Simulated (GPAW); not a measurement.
# Bands by layer and vacuum level of the (100) face of fcc Al (8-atom slab)

Wanted: the bands by layer, the work function or ionisation potential, and valence spectra of the (100) face of fcc Al (8-atom slab).

What experiments report for this system:
- Work function, clean Al(100): 4.41 eV (quoted literature experimental value). Quoted in “Microstructure, Corrosion and Mechanical Properties of TiC Particles/Al-5Mg Composite Fillers for Tungsten Arc Welding of 5083 Aluminum Alloy”, 2019, pmc:6766326.
- Band energy, surface-state band bottom at Gamma-bar, energy below Fermi level: 2.76 eV (angle-resolved UPS (He I); sputtered and annealed clean single-crystal surface; Band bottom from a parabolic fit to the photoemission dispersion; Table II credits the experimental values to ref. 10). Quoted in “Theoretical analysis of the electronic structure of the stable and metastable c(2x2) phases of Na on Al(001): Comparison with angle-resolved ultra-violet photoemission spectra”, 1998, arxiv:cond-mat/9808012.

Program: GPAW 26.7.0. Level of theory: DFT, PBEsol, PAW datasets of GPAW, plane waves, scalar-relativistic. Results are calculated unless marked as measured.

### 1. Set-up

The cell holds 8 atoms: 8 Al. Cell: a = 2.864 Å, b = 2.864 Å, c = 28.175 Å, α = 90.0°, β = 90.0°, γ = 90.0°. It derives from Al. How the cell was made: stoichiometric; both faces alike; layers: 8. Regions: L1, 1 atom (1 Al); L2, 1 atom (1 Al); L3, 1 atom (1 Al); mid, 2 atoms (2 Al); rest, 3 atoms (3 Al). Vacuum lies along c.

Structure file:

```xyz
8
Lattice="2.8638 0.0000 0.0000 0.0000 2.8638 0.0000 0.0000 0.0000 28.1750" Properties=species:S:1:pos:R:3
Al    0.0000    0.0000   21.1750
Al    1.4319    1.4319   19.1500
Al    0.0000    0.0000   17.1250
Al    1.4319    1.4319   15.1000
Al    0.0000    0.0000   13.0750
Al    1.4319    1.4319   11.0500
Al    0.0000    0.0000    9.0250
Al    1.4319    1.4319    7.0000
```

### 2. Relaxation

Levels and vacuum steps follow bond lengths, so the atoms are relaxed first. 2 atoms are held to stand for the bulk.

run.py

```python
import json
import numpy as np
from ase import Atoms
from ase.parallel import paropen
from gpaw import GPAW, PW, FermiDirac, Mixer, MixerDif, setup_paths
from ase.constraints import FixAtoms
from ase.optimize import BFGS

setup_paths.insert(0, '.')
atoms = Atoms(['Al', 'Al', 'Al', 'Al', 'Al', 'Al', 'Al', 'Al'],
              cell=[[2.863782, 0.0, 0.0], [0.0, 2.863782, 0.0], [0.0, 0.0, 28.175]],
              scaled_positions=[[0.0, 0.0, 0.751553], [0.5, 0.5, 0.679681], [0.0, 0.0, 0.607808], [0.5, 0.5, 0.535936], [0.0, 0.0, 0.464064], [0.5, 0.5, 0.392192], [0.0, 0.0, 0.320319], [0.5, 0.5, 0.248447]],
              pbc=(True, True, True))
params = dict(mode=PW(420),
              xc='PBEsol',
              kpts={'size': (10, 10, 1), 'gamma': True},
              occupations=FermiDirac(0.05),
              nbands=-8,
              maxiter=200,
              txt='gs.txt',
              mixer=Mixer(0.05, 8, 80))
atoms.set_constraint(FixAtoms([3, 4]))
atoms.calc = calc = GPAW(**params)
opt = BFGS(atoms, trajectory='relax.traj', logfile='relax.log')
done = opt.run(fmax=0.03, steps=45)
atoms.get_potential_energy()
ef = calc.get_fermi_level()
nk, ns = len(calc.get_ibz_k_points()), calc.get_number_of_spins()
out = dict(free=atoms.get_potential_energy(force_consistent=True), ef=ef, nel=calc.get_number_of_electrons(), cell=atoms.cell[:], frac=atoms.get_scaled_positions(wrap=False),
           eig=[[calc.get_eigenvalues(k, s) for k in range(nk)] for s in range(ns)], forces=atoms.get_forces(apply_constraint=False), done=bool(done))
out['v'] = calc.get_electrostatic_potential().mean(axis=(0, 1))
with paropen('out.json', 'w') as f:
    json.dump(out, f, default=lambda a: a.tolist())
```

Launch:

```console
$ gpaw-setup -f PBEsol Al > setup.log
$ OMP_NUM_THREADS=1 mpirun -n 2 gpaw python run.py > run.log
```

Output:

```text
__  _  _
 | _ |_)|_||  |
 |__||  | ||/\| - 26.7.0

units:  Angstrom and eV
cores:  2
OpenMP: True

Versions:

Paths:
        _gpaw.cpython-312-x86_64-linux-gnu.so

Git-hashes:

OMP_NUM_THREADS: 1

Environment variables:
  GPAW_CPUPY:          False
  GPAW_DEBUG:          False
  GPAW_MPI_BACKEND:    cgpaw
  GPAW_MPI_OPTIONS:    None
  GPAW_NO_C_EXTENSION: False
  GPAW_NO_GPU_MPI:     False
  GPAW_TRACE:          False
  GPAW_USE_GPUS:       False

Input parameters:
  mode=PW(ecut=420.0),
  kpts=MonkhorstPack(size=(10, 10, 1), gamma=True),
  maxiter=200,
  mixer=Pulay(name='pulay', nmaxold=8, beta=0.05, weight=80, sigma=0.015, g_ss=None),
  nbands=-8,
  occupations=Occupations(name='fermi-dirac', width=0.05, fixmagmom=False),
  xc=XC(name='PBEsol')

Diagonalizing LCAO Hamiltonian
Converting LCAO to pw mode
   .------.
  /|      |
 * |      |
 | |      |
 | |      |
 | |      |
 | |      |
 | |      |
 | |      |
 | |      |
 | |      |
 Al|      |
 | | Al   |
 | |      |
 | |      |
 | |      |
 Al|      |
 | | Al   |
 | |      |
 | |      |
 | |      |
 Al|      |
 | | Al   |
 | |      |
 | |      |
[...]
Al|      |
 | | Al   |
[...]
| .------.
 |/      /
 *------*

Atoms  # Å, Bohr magnetons
|   | symbol |        x |        y |         z |    initial magnetic moments |
|---|--------|----------|----------|-----------|-----------------------------|
| 0 |     Al | 0.000000 | 0.000000 | 21.175006 | ( 0.0000,  0.0000,  0.0000) |
| 1 |     Al | 1.431891 | 1.431891 | 19.150012 | ( 0.0000,  0.0000,  0.0000) |
| 2 |     Al | 0.000000 | 0.000000 | 17.124990 | ( 0.0000,  0.0000,  0.0000) |
| 3 |     Al | 1.431891 | 1.431891 | 15.099997 | ( 0.0000,  0.0000,  0.0000) |
| 4 |     Al | 0.000000 | 0.000000 | 13.075003 | ( 0.0000,  0.0000,  0.0000) |
| 5 |     Al | 1.431891 | 1.431891 | 11.050010 | ( 0.0000,  0.0000,  0.0000) |
| 6 |     Al | 0.000000 | 0.000000 |  9.024988 | ( 0.0000,  0.0000,  0.0000) |
| 7 |     Al | 1.431891 | 1.431891 |  6.999994 | ( 0.0000,  0.0000,  0.0000) |

Unit cell  # Å
| periodic |        x |        y |         z |   lengths |    angles |
|----------|----------|----------|-----------|-----------|-----------|
|      yes | 2.863782 | 0.000000 |  0.000000 |  2.863782 | 90.000000 |
|      yes | 0.000000 | 2.863782 |  0.000000 |  2.863782 | 90.000000 |
|      yes | 0.000000 | 0.000000 | 28.175000 | 28.175000 | 90.000000 |

Number of symmetries: 8
Symmetry operations  # r_c * U_cc + t_c -> r_c
|   | kind |            matrix            |
|---|------|------------------------------|
| 0 |  E   |  1, 0, 0,  0, 1, 0,  0, 0, 1 |
| 1 |  σ   |  1, 0, 0,  0,-1, 0,  0, 0, 1 |
| 2 |  σ   |  0, 1, 0,  1, 0, 0,  0, 0, 1 |
| 3 |  C4  |  0, 1, 0, -1, 0, 0,  0, 0, 1 |
| 4 |  C4  |  0,-1, 0,  1, 0, 0,  0, 0, 1 |
| 5 |  σ   |  0,-1, 0, -1, 0, 0,  0, 0, 1 |
| 6 |  σ   | -1, 0, 0,  0, 1, 0,  0, 0, 1 |
| 7 |  C2  | -1, 0, 0,  0,-1, 0,  0, 0, 1 |

BZ-sampling:
  Number of BZ points: 100
  Number of IBZ points: 21

  Monkhorst-Pack size: [10, 10, 1]
  Monkhorst-Pack shift: [0.05, 0.05, 0.0]

K-points  # in reciprocal-cell coordinates
|     |                                coordinates |     weight |
|-----|--------------------------------------------|------------|
|   0 | (  0.00000000,   0.00000000,   0.00000000) | 0.01000000 |
|   1 | (  0.10000000,   0.00000000,   0.00000000) | 0.04000000 |
|   2 | (  0.10000000,   0.10000000,   0.00000000) | 0.04000000 |
|   3 | (  0.20000000,   0.00000000,   0.00000000) | 0.04000000 |
|   4 | (  0.20000000,   0.10000000,   0.00000000) | 0.08000000 |
|   5 | (  0.20000000,   0.20000000,   0.00000000) | 0.04000000 |
|   6 | (  0.30000000,   0.00000000,   0.00000000) | 0.04000000 |
|   7 | (  0.30000000,   0.10000000,   0.00000000) | 0.08000000 |
|   8 | (  0.30000000,   0.20000000,   0.00000000) | 0.08000000 |
|   9 | (  0.30000000,   0.30000000,   0.00000000) | 0.04000000 |
| ... |                                            |            |
|  20 | (  0.50000000,   0.50000000,   0.00000000) | 0.01000000 |

Plane wave coefficients: 4548
Cutoff: 420.0 eV

Spin-components: 1 (collinear spins)
Bands:           20
Projectors:      40
Spin-degeneracy: 2
Datatype:        complex128

  Storage: CPU
  Wave functions: 30_179_520 bytes (15_089_760 per core)
  Projectors: 33_197_472 bytes (16_598_736 per core)

Parallelization:
  kpt:    2
  domain: 1
  band:   1

Density:
  Valence electrons: 24.0
  Components: 1
  Grid points: [ 14  14 135]
  Charge: 0.0  # |e|

Potential:
  Grid points: [ 14  14 135]

species:
  Al:
    name:    Aluminium
    Z:       13.0
    valence: 3
    core:    10
    charge:  0.0  # [|e|]
    compensation charges:
      type: gauss
      rc: 0.34  # [Å]
      lmax: 2
    cutoffs:
      filter: 1.91  # [Å]
      core: 2.36  # [Å]
    projectors
    | kind |    occ | energy [eV] | rcut [Å] |
    |------|--------|-------------|----------|
    |   3s |  2.000 |      -7.715 |    1.085 |
    |   3p |  1.000 |      -2.689 |    1.085 |
    |    s |        |      19.497 |    1.085 |
    |    p |        |      24.522 |    1.085 |
    |    d |        |       0.000 |    1.085 |

    Using partial waves for Al as LCAO basis

Reference energy: -52721.021815  # eV

eigensolver:
  PPCG
  Converge bands: occupied
  niter=2

density mixing:
  Pulay-Mixer
  Linear mixing parameters: 0.05
  Old densities: 8
  Fourier metric: weight=80, sigma=0.015

occupation numbers:
  Fermi-Dirac:
    width: 0.0500  # eV

poisson solver:
  ecut: 3360.0  # eV

xc functional:
  name: PBEsol with 2 nearest neighbor stencil

Initialization done in: 2.189 s

convergence criteria:
- Maximum [total energy] change in last 3 cyles: 0.0005 eV / valence electron
- Maximum integral of absolute [dens]ity change: 0.0001 electrons / valence electron
- Maximum integral of absolute [eigenst]ate change: 4e-08 eV^2 / valence electron
maximum number of iterations: 200

SCF iterations
|iter     |     time |      energy | eigst |  dens |
|---------|----------|-------------|-------|-------|
|iter:   1|          |  -31.760777 | -0.18 |       |
|iter:   2|          |  -31.693418 | -1.66 | -0.92 |
|iter:   3|          |  -31.625211 | -2.90 | -0.99 |
|iter:   4|          |  -31.561542 | -2.80 | -1.00 |
|iter:   5|          |  -31.566592 | -2.87 | -1.12 |
|iter:   6|          |  -31.620893 | -2.40 | -1.27 |
|iter:   7|          |  -31.539696 | -2.97 | -1.46 |
|iter:   8|          |  -31.533580 | -3.88 | -1.96 |
|iter:   9|          |  -31.529740c| -4.05 | -2.14 |
|iter:  10|          |  -31.529984c| -4.92 | -2.65 |
[...]
|iter:   9|          |  -31.534806c| -7.27 | -3.56 |
|iter:  10|          |  -31.534779c| -7.38 | -3.51 |
|iter:  11|          |  -31.534765c| -7.50c| -3.79 |
|iter:  12|          |  -31.534765c| -8.28c| -4.18c|

Converged in 12 steps
SCF loop duration: 15.245 s (1.270 s/step)
Energy contributions relative to reference atoms: (reference = -52721.021815)

Energy contributions:
  Kinetic:          26.823196
  Coulomb:         -13.877866
  Zero:             -0.045871
  External:          0.000000
  Xc:              -44.420165
  Entropy:          -0.028118
  Spinorbit:         0.000000
  ----------------------------
  Free energy:     -31.548824
  Extrapolated:    -31.534765

dipole moment: (-19.702508, -19.702508, 0.002741)  # |e|*Ang

Fermi level: 2.301
Eigenvalues  # (at kpt = [0.000, 0.000, 0.000])
| band index |      eig [eV] | occ [0-2] |
|------------|---------------|-----------|
[...]
|        ... |               |           |
[...]
No gap
No difference between direct/indirect transitions

Forces  # eV/Ang
|       x |       y |        z |
|---------|---------|----------|
[...]
Force computation time: 0.284  # s
   .------.
  /|      |
 * |      |
[...]
Al|      |
 | | Al   |
[...]
Al|      |
 | | Al   |
[...]
Al|      |
 | | Al   |
[...]
Al|      |
 | | Al   |
[...]
| .------.
 |/      /
 *------*

Atoms  # Å, Bohr magnetons
|   | symbol |        x |         y |         z |    initial magnetic moments |
|---|--------|----------|-----------|-----------|-----------------------------|
[...]
Unit cell  # Å
| periodic |        x |        y |         z |   lengths |    angles |
|----------|----------|----------|-----------|-----------|-----------|
|      yes | 2.863782 | 0.000000 |  0.000000 |  2.863782 | 90.000000 |
|      yes | 0.000000 | 2.863782 |  0.000000 |  2.863782 | 90.000000 |
|      yes | 0.000000 | 0.000000 | 28.175000 | 28.175000 | 90.000000 |

Initialization done in: 0.458 s

convergence criteria:
- Maximum [total energy] change in last 3 cyles: 0.0005 eV / valence electron
- Maximum integral of absolute [dens]ity change: 0.0001 electrons / valence electron
- Maximum integral of absolute [eigenst]ate change: 4e-08 eV^2 / valence electron
maximum number of iterations: 200

SCF iterations
|iter     |     time |      energy | eigst |  dens |
|---------|----------|-------------|-------|-------|
|iter:   1|          |  -31.534823c| -6.29 |       |
|iter:   2|          |  -31.534791c| -7.27 | -3.52 |
|iter:   3|          |  -31.534799c| -7.75c| -3.59 |
|iter:   4|          |  -31.534787c| -7.38 | -3.70 |
|iter:   5|          |  -31.534784c| -7.92c| -3.97 |
|iter:   6|          |  -31.534781c| -7.86c| -4.17c|

Converged in 6 steps
SCF loop duration: 6.898 s (1.150 s/step)
Energy contributions relative to reference atoms: (reference = -52721.021815)

Energy contributions:
  Kinetic:          26.793724
  Coulomb:         -13.854210
  Zero:             -0.045868
  External:          0.000000
  Xc:              -44.414344
  Entropy:          -0.028165
  Spinorbit:         0.000000
  ----------------------------
  Free energy:     -31.548864
  Extrapolated:    -31.534781

dipole moment: (-19.702427, -19.702427, 0.003462)  # |e|*Ang

Fermi level: 2.300
Eigenvalues  # (at kpt = [0.000, 0.000, 0.000])
| band index |      eig [eV] | occ [0-2] |
|------------|---------------|-----------|
[...]
|        ... |               |           |
[...]
No gap
No difference between direct/indirect transitions

Forces  # eV/Ang
|       x |       y |        z |
|---------|---------|----------|
[...]
Force computation time: 0.270  # s
   .------.
  /|      |
 * |      |
[...]
Al|      |
 | | Al   |
[...]
Al|      |
 | | Al   |
[...]
Al|      |
 | | Al   |
[...]
| |      |
 Al|      |
 | | Al   |
 | |      |
 | |      |
 | |      |
 | |      |
 | |      |
 | |      |
 | |      |
 | .------.
 |/      /
 *------*

Atoms  # Å, Bohr magnetons
|   | symbol |         x |         y |         z |    initial magnetic moments |
|---|--------|-----------|-----------|-----------|-----------------------------|
| 0 |     Al |  0.000000 |  0.000000 | 21.185210 | ( 0.0000,  0.0000,  0.0000) |
| 1 |     Al |  1.431891 |  1.431891 | 19.159340 | ( 0.0000,  0.0000,  0.0000) |
| 2 |     Al | -0.000000 |  0.000000 | 17.103684 | ( 0.0000,  0.0000,  0.0000) |
| 3 |     Al |  1.431891 |  1.431891 | 15.099997 | ( 0.0000,  0.0000,  0.0000) |
| 4 |     Al |  0.000000 |  0.000000 | 13.075003 | ( 0.0000,  0.0000,  0.0000) |
| 5 |     Al |  1.431891 |  1.431891 | 11.071313 | ( 0.0000,  0.0000,  0.0000) |
| 6 |     Al |  0.000000 | -0.000000 |  9.015664 | ( 0.0000,  0.0000,  0.0000) |
| 7 |     Al |  1.431891 |  1.431891 |  6.989803 | ( 0.0000,  0.0000,  0.0000) |

Unit cell  # Å
| periodic |        x |        y |         z |   lengths |    angles |
|----------|----------|----------|-----------|-----------|-----------|
|      yes | 2.863782 | 0.000000 |  0.000000 |  2.863782 | 90.000000 |
|      yes | 0.000000 | 2.863782 |  0.000000 |  2.863782 | 90.000000 |
|      yes | 0.000000 | 0.000000 | 28.175000 | 28.175000 | 90.000000 |

Initialization done in: 0.428 s

convergence criteria:
- Maximum [total energy] change in last 3 cyles: 0.0005 eV / valence electron
- Maximum integral of absolute [dens]ity change: 0.0001 electrons / valence electron
- Maximum integral of absolute [eigenst]ate change: 4e-08 eV^2 / valence electron
maximum number of iterations: 200

SCF iterations
|iter     |     time |      energy | eigst |  dens |
|---------|----------|-------------|-------|-------|
|iter:   1|          |  -31.535495c| -4.81 |       |
|iter:   2|          |  -31.535074c| -5.50 | -2.69 |
|iter:   3|          |  -31.535058c| -6.17 | -2.86 |
|iter:   4|          |  -31.534911c| -5.73 | -3.01 |
|iter:   5|          |  -31.534880c| -6.50 | -3.40 |
|iter:   6|          |  -31.534871c| -7.56c| -3.61 |
|iter:   7|          |  -31.534860c| -7.35 | -3.82 |
|iter:   8|          |  -31.534865c| -7.63c| -3.97 |
|iter:   9|          |  -31.534862c| -7.79c| -3.99 |
|iter:  10|          |  -31.534864c| -8.03c| -4.11c|

Converged in 10 steps
SCF loop duration: 13.028 s (1.303 s/step)
Energy contributions relative to reference atoms: (reference = -52721.021815)

Energy contributions:
  Kinetic:          26.716566
  Coulomb:         -13.799477
  Zero:             -0.045788
  External:          0.000000
  Xc:              -44.391998
  Entropy:          -0.028333
  Spinorbit:         0.000000
  ----------------------------
  Free energy:     -31.549030
  Extrapolated:    -31.534864

dipole moment: (-19.702836, -19.702836, 0.000896)  # |e|*Ang

Fermi level: 2.303
Eigenvalues  # (at kpt = [0.000, 0.000, 0.000])
| band index |      eig [eV] | occ [0-2] |
|------------|---------------|-----------|
[...]
|         10 |         4.085 |     0.000 |
|         11 |         5.610 |     0.000 |
|         12 |         6.267 |     0.000 |
|         13 |         7.426 |     0.000 |
|         14 |         7.525 |     0.000 |
|         15 |         7.902 |     0.000 |
|         16 |         7.902 |     0.000 |
|        ... |               |           |
|         19 |         8.823 |     0.000 |

No gap
No difference between direct/indirect transitions

Forces  # eV/Ang
|       x |       y |        z |
|---------|---------|----------|
| 0.00000 | 0.00000 |  0.02112 |  # Al   0
| 0.00000 | 0.00000 |  0.00406 |  # Al   1
| 0.00000 | 0.00000 | -0.00154 |  # Al   2
| 0.00000 | 0.00000 | -0.13783 |  # Al   3
| 0.00000 | 0.00000 |  0.13788 |  # Al   4
| 0.00000 | 0.00000 |  0.00155 |  # Al   5
| 0.00000 | 0.00000 | -0.00411 |  # Al   6
| 0.00000 | 0.00000 | -0.02121 |  # Al   7

Force computation time: 0.299  # s
```

Elapsed: 78 s, on 2 MPI ranks of Intel Xeon at 2.80GHz (Skylake/Cascade Lake), shared host.

Relaxation path:

```
step  energy less that of the first step (eV)  largest force (eV/Å)
   1                                   0.0000                0.1435
   2                                  -0.0008                0.1301
   3                                  -0.0050                0.0341
   4                                  -0.0051                0.0310
   5                                  -0.0051                0.0212
```

The atoms that moved most (Å):

```
atom     dx     dy      dz  length
 Al3  0.000  0.000  -0.021   0.021
 Al6  0.000  0.000   0.021   0.021
 Al1  0.000  0.000   0.010   0.010
 Al8  0.000  0.000  -0.010   0.010
 Al2  0.000  0.000   0.009   0.009
 Al7  0.000  0.000  -0.009   0.009
```

Final coordinates:

```
Al
1.0
     2.86378    0.00000    0.00000
     0.00000    2.86378    0.00000
     0.00000    0.00000   28.17500
Al
8
Cartesian
  0.0000 0.0000 21.1852
  1.4319 1.4319 19.1593
  0.0000 0.0000 17.1037
  1.4319 1.4319 15.1000
  0.0000 0.0000 13.0750
  1.4319 1.4319 11.0713
  0.0000 0.0000 9.0157
  1.4319 1.4319 6.9898
```

Numbers from this step:

```yaml
free_energy: -31.55 eV
fermi_energy: 2.303 eV
work_function_upper_face: 4.298 eV
work_function_lower_face: 4.298 eV
```

The relaxation ends 0.6 meV an atom lower, with a reported largest force of 0.021 eV/Å.

(Part 1 of 3 ends here.)

[Logs are printed without paths, hosts, clocks, repeated set-up lines and the standing remarks that a program may print on its own settings, such as how far it seeks lower states.]

[Hosts, paths, dates, database ids (printed as entryN), source tags and the programs' standing remarks are cut or masked in the printed files.]

[Maps of the electrostatic potential energy from the unnamed code leave out the sawtooth potential of an applied field or a dipole correction, so their vacuum need not be flat; work functions include it.]
